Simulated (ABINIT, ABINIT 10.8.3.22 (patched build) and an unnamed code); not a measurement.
## Excitons of RbCl (Pm-3m): kernels and approximations

Wanted: excitons and ε₂ of RbCl (Pm-3m), with cost.

Calculated with ABINIT 10.8.3.22 (patched build) and the unnamed code; LDA and many-body steps on it, plane waves.

### 1. The structure

The structure is cubic, space group Pm-3m (No. 221). Conventional cell: a = 3.936 Å, b = 3.936 Å, c = 3.936 Å, α = 90.00°, β = 90.00°, γ = 90.00°. Rb has 8 Cl at 3.41 Å nearest. Nearest to Cl lie 8 Rb at 3.41 Å. Farther neighbours and most contacts between anions are not listed.

The cell and positions are those that the Materials Project relaxed with its own functionals (PBE, PBE+U or r2SCAN), kept fixed. This is not the form that RbCl usually takes at ambient conditions.

### 2. Empty states on the mesh, 2×2×2 mesh, 41 bands

This step: ABINIT 10.8.3.22 (patched build); DFT, LDA, plane waves, norm-conserving pseudopotentials.

The sums over transitions need many empty states on a uniform mesh; this step solves for them.

Contents of run.abi:

```
acell 3*1.0 Angstrom
rprim 
  3.935970510000 0.000000000000 0.000000000000
  0.000000000000 3.935970510000 0.000000000000
  0.000000000000 0.000000000000 3.935970510000
ntypat 2
znucl 37 17
natom 2
typat 1 2
xred 
  0.000000000000 0.000000000000 0.000000000000
  0.500000000000 0.500000000000 0.500000000000
pp_dirpath "pseudos"
pseudos "Rb.upf, Cl.upf"
ecut 24
ngkpt 2 2 2
nshiftk 1
shiftk 0 0 0
kptopt 1
chksymbreak 0
iscf -2
irdden 1
istwfk *1
nband 41
nbdbuf 4
tolwfr 1e-09
nstep 60
prtvol 0
indata_prefix "in"
outdata_prefix "out"
tmpdata_prefix "tmp"
```

The run is started by

```bash
abinit run.abi > log
```

Numbers of over 12 decimals in the logs are rounded to 6 here.

The log of the run:

```text
.Version 10.8.3.22 of ABINIT. v10.8.2 released Aug 2026.

 Symmetries : space group Pm -3 m (#221); Bravais cP (primitive cubic)
[... echo of the input left out ...]
== DATASET  1 ==================================================================
-   mpi_nproc: 1, omp_nthreads: -1 (-1 if OMP is not activated)

--- !DatasetInfo
iteration_state: {dtset: 1, }
dimensions: {natom: 2, nkpt: 4, mband: 41, nsppol: 1, nspinor: 1, nspden: 1, mpw: 2360, }
cutoff_energies: {ecut:  24.0, pawecutdg:  -1.0, }
[...]
0.62022    0.79812    0.87473    0.95776    0.95776    0.98443    0.98443    1.03566
   1.03566    1.03566    1.22893    1.22893    1.22893    1.23643    1.26632    1.26632
   1.26632
 prteigrs : prtvol=0 or 1, do not print more k-points.

== END DATASET(S) ==============================================================
================================================================================

 -outvars: echo values of variables after computation  --------
            nband          41
             nkpt           4
          spgroup         221
 [... the other variables as echoed above ...]

 Calculation completed.
```

Wall time 8.1 s (1 MPI rank of Arm Neoverse V1, shared host); peak memory 0.06 GiB.

This step gave:

| Property | Result |
| --- | --- |
| gap | 4.523 eV |
| k of the valence top | 0.5, 0.5, 0 |
| k of the conduction bottom | 0, 0, 0 |
| least direct gap | 4.620 eV |
| k points computed | 4 |
| lowest point of the top converged band, above the valence top | 29.08 eV |

On this mesh the gap is 4.523 eV.

The density comes from a self-consistent run that is not shown.

### 3. Screening, 2×2×2 mesh, 37 bands, screening to 98 eV

The RPA dielectric matrix is built and inverted for each q.

This step: RPA screening on LDA, plane waves, norm-conserving pseudopotentials.

Edit run.abi of step 2 so:

```diff
@@ -20,10 +20,11 @@
 chksymbreak 0
-iscf -2
-irdden 1
 istwfk *1
-nband 41
-nbdbuf 4
-tolwfr 1e-09
-nstep 60
-prtvol 0
+occopt 1
+irdwfk 1
+optdriver 3
+nband 37
+ecuteps 3.6
+inclvkb 2
+awtr 1
+symchi 1
 indata_prefix "in"
```

The run is started by

```bash
abinit run.abi > log
```

The log of the run:

```text
.Version 10.8.3.22 of ABINIT. v10.8.2 released Aug 2026.

 Symmetries : space group Pm -3 m (#221); Bravais cP (primitive cubic)
[... echo of the input left out ...]
== DATASET  1 ==================================================================
-   mpi_nproc: 1, omp_nthreads: -1 (-1 if OMP is not activated)

--- !DatasetInfo
iteration_state: {dtset: 1, }
dimensions: {natom: 2, nkpt: 4, mband: 37, nsppol: 1, nspinor: 1, nspden: 1, mpw: 2360, }
cutoff_energies: {ecut:  24.0, pawecutdg:  -1.0, }
[...]
--------------------------------------------------------------------------------
[... chi0 elements left out ...]
 For q-point:  0.000010 0.000020 0.000030
  dielectric constant =   3.0886
  dielectric constant without local fields =   3.5778

  Average fulfillment of the sum rule on Im[epsilon] for q-point    1 :     51.29  [%]
[... wings left out ...]
  q-point number  2        q = ( 0.500000, 0.000000, 0.000000) [r.l.u.]
--------------------------------------------------------------------------------
[... chi0 elements left out ...]
  Average fulfillment of the sum rule on Im[epsilon] for q-point    2 :     66.45  [%]

 [... 2 further q-points ...]
```

Elapsed: 3.5 s, on 1 MPI rank; peak memory 0.1 GiB.

This step gave:

```
ε∞ with local fields, on this mesh, along the program's q direction : 3.089
the same without local fields                                       : 3.578
plasma frequency                                                    : 19.02 eV
plane waves in the screening matrix                                 : 147
```

Local fields lower ε∞ by 14 %. On a Γ-centred mesh this coarse the value itself is usually too large, while a short band sum pulls it down.

### 4. Self-energy, 2×2×2 mesh, 37 bands, screening to 98 eV

The self-energy is evaluated for the states that the input lists, and the levels follow from it, in one-shot runs by the linearised quasiparticle equation.

This step: G0W0 on LDA, plane waves, norm-conserving pseudopotentials.

Edit run.abi of step 3 so:

```diff
@@ -23,8 +23,17 @@
 irdwfk 1
-optdriver 3
+optdriver 4
 nband 37
+gwcalctyp 0
+ecutsigx 24
+symsigma 1
+nkptgw 2
+kptgw 
+  0.5000000000 0.5000000000 0.0000000000
+  0.0000000000 0.0000000000 0.0000000000
+bdgw 
+  6 10
+  6 11
 ecuteps 3.6
-inclvkb 2
-awtr 1
-symchi 1
+irdscr 1
+ppmodel 1
 indata_prefix "in"
```

The run is started by

```bash
abinit run.abi > log
```

The log of the run:

```text
.Version 10.8.3.22 of ABINIT. v10.8.2 released Aug 2026.

 Symmetries : space group Pm -3 m (#221); Bravais cP (primitive cubic)
[... echo of the input left out ...]
== DATASET  1 ==================================================================
-   mpi_nproc: 1, omp_nthreads: -1 (-1 if OMP is not activated)

--- !DatasetInfo
iteration_state: {dtset: 1, }
dimensions: {natom: 2, nkpt: 4, mband: 37, nsppol: 1, nspinor: 1, nspden: 1, mpw: 2360, }
cutoff_energies: {ecut:  24.0, pawecutdg:  -1.0, }
[...]
Band     E0 <VxcDFT>   SigX SigC(E0)      Z dSigC/dE  Sig(E)    E-E0       E
[...]
10   5.467  -8.181  -3.334  -2.786   0.861  -0.162  -6.407   1.774   7.241
       11   5.467  -8.181  -3.334  -2.786   0.861  -0.162  -6.407   1.774   7.241

== END DATASET(S) ==============================================================
================================================================================

 -outvars: echo values of variables after computation  --------
           etotal      0.0000000000E+00
            nband          37
             nkpt           4
          spgroup         221
 [... the other variables as echoed above ...]

 Calculation completed.
```

The job ended after 4.5 s (1 MPI rank; peak memory 0.11 GiB).

This step gave:

```
G0W0 gap on the points computed              : 7.274 eV
starting gap on the mesh                     : 4.523 eV
k of the valence top                         : 0.5, 0.5, 0
k of the conduction bottom                   : 0, 0, 0
least direct G0W0 gap on the computed points : 7.367 eV
```

The gap on the mesh goes from 4.52 eV to 7.27 eV, a correction of +2.75 eV.

The gap opens by 2.751 eV; the next steps shift the empty bands rigidly by 2.751 eV.

### 5. Excitons

Optical absorption needs the electron-hole interaction, solved here in a basis of vertical transitions on the mesh.

This step: Bethe-Salpeter equation on LDA with a scissors shift, plane waves, norm-conserving pseudopotentials.

Edit run.abi of step 4 so:

```diff
@@ -23,17 +23,17 @@
 irdwfk 1
-optdriver 4
-nband 37
-gwcalctyp 0
-ecutsigx 24
-symsigma 1
-nkptgw 2
-kptgw 
-  0.5000000000 0.5000000000 0.0000000000
-  0.0000000000 0.0000000000 0.0000000000
-bdgw 
-  6 10
-  6 11
+optdriver 99
+bs_calctype 1
+mbpt_sciss 2.751 eV
+bs_loband 6
+nband 12
+bs_exchange_term 1
+bs_coulomb_term 11
+bs_coupling 0
+bs_algorithm 1
+bs_freq_mesh 0 13 0.1 eV
+zcut 0.15 eV
 ecuteps 3.6
+ecutwfn 12
+inclvkb 2
 irdscr 1
-ppmodel 1
 indata_prefix "in"
```

The run is started by

```bash
abinit run.abi > log
```

The log of the run:

```text
.Version 10.8.3.22 of ABINIT. v10.8.2 released Aug 2026.

 Symmetries : space group Pm -3 m (#221); Bravais cP (primitive cubic)
[... echo of the input left out ...]
== DATASET  1 ==================================================================
-   mpi_nproc: 1, omp_nthreads: -1 (-1 if OMP is not activated)

--- !DatasetInfo
iteration_state: {dtset: 1, }
dimensions: {natom: 2, nkpt: 4, mband: 12, nsppol: 1, nspinor: 1, nspden: 1, mpw: 840, }
cutoff_energies: {ecut:  12.0, pawecutdg:  -1.0, }
electrons: {nelect:   1.60000000E+01, charge:   0.00000000E+00, occopt:   1.00000000E+00, tsmear:   1.00000000E-02, }

 Exciton: Calculation of dielectric properties by solving the Bethe-Salpeter equation
 in frequency domain and reciprocal space on a transitions basis set.
 Based on a program developed by L. Reining, V. Olevano, F. Sottile,
 S. Albrecht, and G. Onida. Incorporated in ABINIT by M. Giantomassi.

.Using double precision arithmetic ; gwpc =  8

[... cell and pseudopotentials left out ...]
--------------------------------------------------------------------------------

 ==== K-mesh for the wavefunctions ====
 Number of points in the irreducible wedge :     4
[... list of points left out ...]
 Together with 48 symmetry operations and time-reversal symmetry
 yields     8 points in the full Brillouin Zone.

 ==== Q-mesh for the screening function ====
 Number of points in the irreducible wedge :     4
[... list of points left out ...]
 Together with 48 symmetry operations and time-reversal symmetry
 yields     8 points in the full Brillouin Zone.

 vcoul_init : cutoff-mode = AUXILIARY_FUNCTION
 q-points for optical limit:   1
     1)      0.000010    0.000020    0.000030
 setmesh: FFT mesh size selected  =    18x   18x   18
          total number of points  =         5832

 ==== Fundamental parameters for the solution of the Bethe-Salpeter equation: ====
 Algorithm: Direct diagonalization.
 Dimension of the v, W matrices,  npweps  = 147
 Cutoff for the wavefunctions,    npwwfn  = 799
 Number of k-points in the IBZ,   nkibz   = 4
 Highest empty band included,     nband   = 12
 === Spin UP ===
 Number of resonant transitions          96
 Lowest occupied state                   6
 Highest occupied state                  8
 Lowest unoccupied state                 9
 Highest unoccupied state                12
 Minimum frequency [eV]           Emin    =   0.00
 Maximum frequency [eV]           Emax    =  13.00
 Frequency step [eV]              dE      =   0.10
 Lorentzian broadening [eV]       eta     =   0.15
 RPA L0 with KS energies and KS wavefunctions
 Scissors operator energy [eV] =          2.75
 Local fields effects (v term) included
 Excitonic effects (W term) included
 Full W_GG' included
 W is read from an external SCR file
 Resonant-only calculation (Hermitian case)

 Calculating epsilon_Macro(q-->0,w), along the following directions:
 q = (  1.183780  0.000000  0.000000) [r.l.u.]
 q = (  0.000000  1.183780  0.000000) [r.l.u.]
 q = (  0.000000  0.000000  1.183780) [r.l.u.]
 q = (  1.183780  0.000000  0.000000) [r.l.u.]
 q = (  0.000000  1.183780  0.000000) [r.l.u.]
 q = (  0.000000  0.000000  1.183780) [r.l.u.]
 Number of electrons calculated from density =   15.9957; Expected =   16.0000
 average of density, n =  0.038873
 r_s =    1.8313
 omega_plasma =   19.0187 [eV]

. Writing resonant excitonic Hamiltonian on file out_BSR; file size=   0.00 [Gb].
 Direct diagonalization of the resonant excitonic Hamiltonian, Matrix size= 96
. Using LAPACK sequential version.
 Excitonic eigenvalues in eV up to n=   32
   5.83676   5.83691   5.83693   7.13280   7.14199   7.14253   7.26110   7.26112
   7.26120   7.26401   7.26459   7.26493   7.87885   7.87913   7.87934   7.97062
   7.97121   7.97195   8.09187   8.09188   8.09255   8.73893   8.73979   8.74081
   8.80642   8.80653   8.80692   8.80761   8.80886   8.80896   8.87251   8.87258

 First excitonic eigenvalue=    5.84 [eV]
 Last  excitonic eigenvalue=   12.52 [eV]

 GW  direct gap       7.37  0.00 [eV]
 EXC direct gap       5.84  0.00 [eV]
 EXC binding energy   1.53  0.00 [eV]

 Excitonic eigenvalues up to the GW energy gap [eV]
  1 (  5.84  0.00)
  2 (  5.84  0.00)
  3 (  5.84  0.00)
  4 (  7.13  0.00)
  5 (  7.14  0.00)
  6 (  7.14  0.00)
[...]
10 (  7.26  0.00)
 11 (  7.26  0.00)
 12 (  7.26  0.00)

 Macroscopic dielectric function:
 omega [eV] <KS_RPA_nlf>  <GW_RPA_nlf>  <BSE>
   0.0000   2.7890   0.0000   2.2725   0.0000   2.6060   0.0000
   0.1000   2.7895   0.0013   2.2726   0.0004   2.6063   0.0009
   0.2000   2.7908   0.0026   2.2730   0.0008   2.6072   0.0018
   0.3000   2.7930   0.0040   2.2738   0.0013   2.6087   0.0028
   0.4000   2.7961   0.0053   2.2747   0.0017   2.6109   0.0037
   0.5000   2.8000   0.0067   2.2760   0.0021   2.6136   0.0046
   0.6000   2.8049   0.0081   2.2776   0.0026   2.6170   0.0056
   0.7000   2.8107   0.0095   2.2794   0.0030   2.6211   0.0065
   0.8000   2.8175   0.0109   2.2816   0.0034   2.6257   0.0075
   0.9000   2.8253   0.0124   2.2840   0.0039   2.6311   0.0085

 Writing KS-RPA macroscopic dielectric function without local fields to file: out_RPA_NLF_MDF
 Writing GW-RPA macroscopic dielectric function without local fields to file: out_GW_NLF_MDF
 Writing EXC Macroscopic dielectric function to file: out_EXC_MDF

== END DATASET(S) ==============================================================
================================================================================

 -outvars: echo values of variables after computation  --------
           etotal      0.0000000000E+00
            nband          12
             nkpt           4
          spgroup         221
 [... the other variables as echoed above ...]

 Calculation completed.
```

Wall time 2.5 s (1 MPI rank); peak memory 0.06 GiB.

This step gave:

```yaml
direct_gap_of_the_transition_levels: 7.371 eV
transitions_in_the_window: 96
first_strong_exciton_over_a_fiftieth_of_the_strongest_listed: 5.837 eV
lowest_state: 5.837 eV
binding_of_the_lowest_state_below_the_direct_gap: 1.534 eV
coulomb_term_of_one_mesh_cell: 1.682 eV
```

The binding is 0.91 times the screened Coulomb term of one mesh cell (1.68 eV), so it is not shown settled.

The lowest state lies at 5.837 eV, 1.534 eV under the direct gap.

Lines within 3 meV are set at the lowest of them, and the highest group, which the list may cut short, is left out. Lines of the exciton spectrum (strongest = 100):

| position (eV) | lines merged | oscillator strength, relative |
| --- | --- | --- |
| 5.837 | 3 | 100 |
| 7.133 | 1 | 0.0 |
| 7.142 | 2 | 0.0 |
| 7.261 | 6 | 45 |
| 7.879 | 3 | 33 |

The ε₂ has structure finer than the step of the table below, so its rows give means over 0.5 eV, whole bins alone (the curve runs from 0 to 13 eV). Peaks (eV: height): BSE 5.80: 10.5, 7.30: 5.35, 8.10: 8.83, 10.00: 2.46, 11.10: 8.27, 12.10: 2.32; no electron-hole interaction 7.40: 6.18, 9.40: 11.9, 10.90: 4.46, 11.40: 3.95, 12.40: 7.54; Kohn-Sham, no shift 4.60: 6.28, 6.70: 11.5, 8.20: 4.62, 9.70: 7.45, 10.60: 2.57.

Mean over the three Cartesian directions of q; broadening 0.15 eV; transition window only. Limits: finite bands, cutoff and mesh; no spin-orbit coupling; coarse k mesh; exciton not shown settled in the k mesh. Table of ε₂ by photon energy; means over each step:

| photon energy (eV) | BSE | no electron-hole interaction | Kohn-Sham, no shift |
| --- | --- | --- | --- |
| 0.5 | 0.00464 | 0.00213 | 0.00671 |
| 1.0 | 0.00958 | 0.00436 | 0.0141 |
| 1.5 | 0.0153 | 0.00674 | 0.0230 |
| 2.0 | 0.0223 | 0.00944 | 0.0351 |
| 2.5 | 0.0314 | 0.0126 | 0.0534 |
| 3.0 | 0.0445 | 0.0164 | 0.0860 |
| 3.5 | 0.0649 | 0.0211 | 0.162 |
| 4.0 | 0.101 | 0.0275 | 0.486 |
| 4.5 | 0.180 | 0.0364 | 3.57 |
| 5.0 | 0.434 | 0.0499 | 1.45 |
| 5.5 | 2.87 | 0.0728 | 0.715 |
| 6.0 | 5.70 | 0.120 | 2.52 |
| 6.5 | 0.968 | 0.258 | 6.56 |
| 7.0 | 2.26 | 1.41 | 3.50 |
| 7.5 | 3.42 | 3.55 | 1.31 |
| 8.0 | 6.59 | 0.694 | 2.54 |
| 8.5 | 1.84 | 1.47 | 3.17 |
| 9.0 | 0.659 | 3.35 | 1.74 |
| 9.5 | 0.950 | 7.33 | 5.59 |
| 10.0 | 1.75 | 1.52 | 2.51 |
| 10.5 | 1.13 | 1.39 | 1.76 |
| 11.0 | 5.20 | 3.31 | 0.975 |
| 11.5 | 1.73 | 2.59 | 0.221 |
| 12.0 | 1.68 | 2.91 | 0.106 |
| 12.5 | 1.21 | 5.33 | 0.0682 |

### 6. Triplet (no exchange term)

Edit run.abi of step 5 so:

```diff
@@ -27,4 +27,4 @@
 bs_loband 6
-nband 12
-bs_exchange_term 1
+nband 11
+bs_exchange_term 0
 bs_coulomb_term 11
@@ -32,3 +32,3 @@
 bs_algorithm 1
-bs_freq_mesh 0 13 0.1 eV
+bs_freq_mesh 0 11 0.1 eV
 zcut 0.15 eV
```

The run is started by

```bash
abinit run.abi > log
```

The log of the run:

```text
.Version 10.8.3.22 of ABINIT. v10.8.2 released Aug 2026.

 Symmetries : space group Pm -3 m (#221); Bravais cP (primitive cubic)
[... echo of the input left out ...]
== DATASET  1 ==================================================================
-   mpi_nproc: 1, omp_nthreads: -1 (-1 if OMP is not activated)

--- !DatasetInfo
iteration_state: {dtset: 1, }
dimensions: {natom: 2, nkpt: 4, mband: 11, nsppol: 1, nspinor: 1, nspden: 1, mpw: 840, }
cutoff_energies: {ecut:  12.0, pawecutdg:  -1.0, }
electrons: {nelect:   1.60000000E+01, charge:   0.00000000E+00, occopt:   1.00000000E+00, tsmear:   1.00000000E-02, }

 Exciton: Calculation of dielectric properties by solving the Bethe-Salpeter equation
 in frequency domain and reciprocal space on a transitions basis set.
 Based on a program developed by L. Reining, V. Olevano, F. Sottile,
 S. Albrecht, and G. Onida. Incorporated in ABINIT by M. Giantomassi.

.Using double precision arithmetic ; gwpc =  8

[... cell and pseudopotentials left out ...]
--------------------------------------------------------------------------------

 ==== K-mesh for the wavefunctions ====
 Number of points in the irreducible wedge :     4
[... list of points left out ...]
 Together with 48 symmetry operations and time-reversal symmetry
 yields     8 points in the full Brillouin Zone.

 ==== Q-mesh for the screening function ====
 Number of points in the irreducible wedge :     4
[... list of points left out ...]
 Together with 48 symmetry operations and time-reversal symmetry
 yields     8 points in the full Brillouin Zone.

 vcoul_init : cutoff-mode = AUXILIARY_FUNCTION
 q-points for optical limit:   1
     1)      0.000010    0.000020    0.000030
 setmesh: FFT mesh size selected  =    18x   18x   18
[...]
average of density, n =  0.038873
 r_s =    1.8313
 omega_plasma =   19.0187 [eV]

. Writing resonant excitonic Hamiltonian on file out_BSR; file size=   0.00 [Gb].
 Direct diagonalization of the resonant excitonic Hamiltonian, Matrix size= 72
. Using LAPACK sequential version.
 Excitonic eigenvalues in eV up to n=   32
   5.71985   5.71998   5.72004   7.10382   7.14893   7.14905   7.19672   7.19717
   7.19775   7.25420   7.25449   7.25476   7.82158   7.82390   7.82605   7.89621
   7.89971   7.90580   7.92963   7.93566   7.93931   8.63524   8.63526   8.63539
   8.79641   8.79666   8.79666   8.83083   8.83144   8.83153   8.87092   8.87093

 First excitonic eigenvalue=    5.72 [eV]
 Last  excitonic eigenvalue=   11.95 [eV]

 GW  direct gap       7.37  0.00 [eV]
 EXC direct gap       5.72  0.00 [eV]
 EXC binding energy   1.65  0.00 [eV]

 Excitonic eigenvalues up to the GW energy gap [eV]
  1 (  5.72  0.00)
  2 (  5.72  0.00)
  3 (  5.72  0.00)
[...]
11 (  7.25  0.00)
 12 (  7.25  0.00)

 Macroscopic dielectric function:
 omega [eV] <KS_RPA_nlf>  <GW_RPA_nlf>  <BSE>
   0.0000   2.4689   0.0000   2.0240   0.0000   2.3723   0.0000
   0.1000   2.4693   0.0012   2.0241   0.0004   2.3726   0.0009
   0.2000   2.4705   0.0024   2.0245   0.0007   2.3735   0.0018
[...]
0.8000   2.4950   0.0101   2.0320   0.0030   2.3922   0.0076
   0.9000   2.5022   0.0115   2.0342   0.0034   2.3976   0.0086

 Writing KS-RPA macroscopic dielectric function without local fields to file: out_RPA_NLF_MDF
 Writing GW-RPA macroscopic dielectric function without local fields to file: out_GW_NLF_MDF
 Writing EXC Macroscopic dielectric function to file: out_EXC_MDF

== END DATASET(S) ==============================================================
================================================================================

 -outvars: echo values of variables after computation  --------
           etotal      0.0000000000E+00
            nband          11
             nkpt           4
          spgroup         221
 [... the other variables as echoed above ...]

 Calculation completed.
```

It took 2.3 s on 1 MPI rank; peak memory 0.06 GiB.

The lowest triplet lies at 5.720 eV; without spin-orbit coupling triplets are dark, so no spectrum is read.

(Continued in part 2 of 3.)

[Paths, hosts, dates, memory and timing lines, banners, echoed tables and standing remarks are left out of the program output.]

[Logs are printed without paths, hosts, clocks, repeated set-up lines and the standing remarks that a program may print on its own settings, such as how far it seeks lower states.]

[Runs of the session that timed out or met a known fault of the program may be left out.]

[Hosts, paths, dates, database ids (printed as entryN), source tags and the programs' standing remarks are cut or masked in the printed files.]

[G0W0 gaps are taken among the corrected bands and points alone; a level outside them can change the order at an edge.]

[Where the unnamed code stands beside ABINIT at settings called matched, ABINIT's density can come from a denser mesh and the files from another edition; pairs whose starting gaps differed by over 0.03 eV were left out, so agreement reads better than it is.]
